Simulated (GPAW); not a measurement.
# A resonance of the Se K edge of TaSe2 (R3m) against bond length

The cell was scaled uniformly, with the atoms at fixed fractional places, and the Se K spectrum of atom 2 (3 Ta at 2.61 Å (pyramidal, site symmetry 3m) at V × 1) was computed each time (GPAW, LDA, excited-electron core hole (neutral cell), 9-atom cell with 6.0 Å between holes, 4×4×3 k points, dipole transitions, Gaussian full width 2.33 eV up to 4 eV, rising linearly to 3.5 eV at 25 eV, without spin-orbit coupling). One of the maxima over 12 eV that can be followed through the series is drawn at random; its energy counts from each run's own zero, the lowest empty level, and is refined by a parabola through three grid points.

| volume | nearest distance R (Å) | maximum (eV) |
| --- | --- | --- |
| V × 0.97 | 2.580 | ? |
| V × 1 | 2.607 | 25.50 |
| V × 1.06 | 2.658 | 24.35 |
| V × 1.09 | 2.683 | 23.87 |

A scattering resonance should follow E = a + b/R². Fit this to the given rows and predict the maximum at V × 0.97.

With x = 1/R²: 0.14714, 0.14154 and 0.13892 Å⁻², mean 0.14253; the mean of E is 24.573 eV. Σ(x − x̄)(E − Ē) = 0.007032 and Σ(x − x̄)² = 3.526e-05, so b = 199.4 eV Å² and a = 24.573 − 199.4 × 0.14253 = -3.85 eV. The line passes the given rows within 0.03 eV. At R = 2.580 Å, x = 0.15023 and E = 26.11 eV. The run gives 26.13 eV: the extrapolation misses by -0.02 eV, against a total move of 2.26 eV over the series. The offset a shouldn't be read as the rule's energy origin: the zero itself moves with volume. Over so small a range of R any smooth trend fits this form. The script folds with a Gaussian, whereas the core hole's own line is a Lorentzian, so the onset is too steep and the first peak too high. The primitive cell holds an odd number of electrons, so a spin-paired run has to come out metallic; that is right for a metal, but some such compounds are magnetic or distorted insulators.

Measured cost of this study's runs, whether or not they are used above (GPAW, LDA, TaSe2, cutoff 430 eV), all on 2 MPI ranks of Arm Neoverse V1, shared host:

| run | atoms | k-mesh | spectrum's k-mesh | empty bands | core hole | wall time |
| --- | --- | --- | --- | --- | --- | --- |
| SCF | 3 | 8×8×8 | – | – | – | 2.8 min |
| core-level spectrum | 9 | 3×3×3 | 4×4×3 | 143 | XCH | 6.2 min |
| core-level spectrum | 9 | 3×3×3 | 4×4×3 | 140 | XCH | 6.1 min |
| core-level spectrum | 9 | 3×3×3 | 4×4×3 | 151 | XCH | 6.8 min |
| core-level spectrum | 9 | 3×3×3 | 4×4×3 | 154 | XCH | 7.2 min |

[Hosts, paths, dates, database ids (printed as entryN), source tags and the programs' standing remarks are cut or masked in the printed files.]

[Lists of maxima count a maximum above −3 eV only where it reaches 4 % of the highest in the window and stands out from its surroundings by 2 % of it (1.5 % where it reaches 55 %); shoulders and weaker maxima are passed over, and of the rest the first, up to two pre-edge ones and the few strongest are named.]
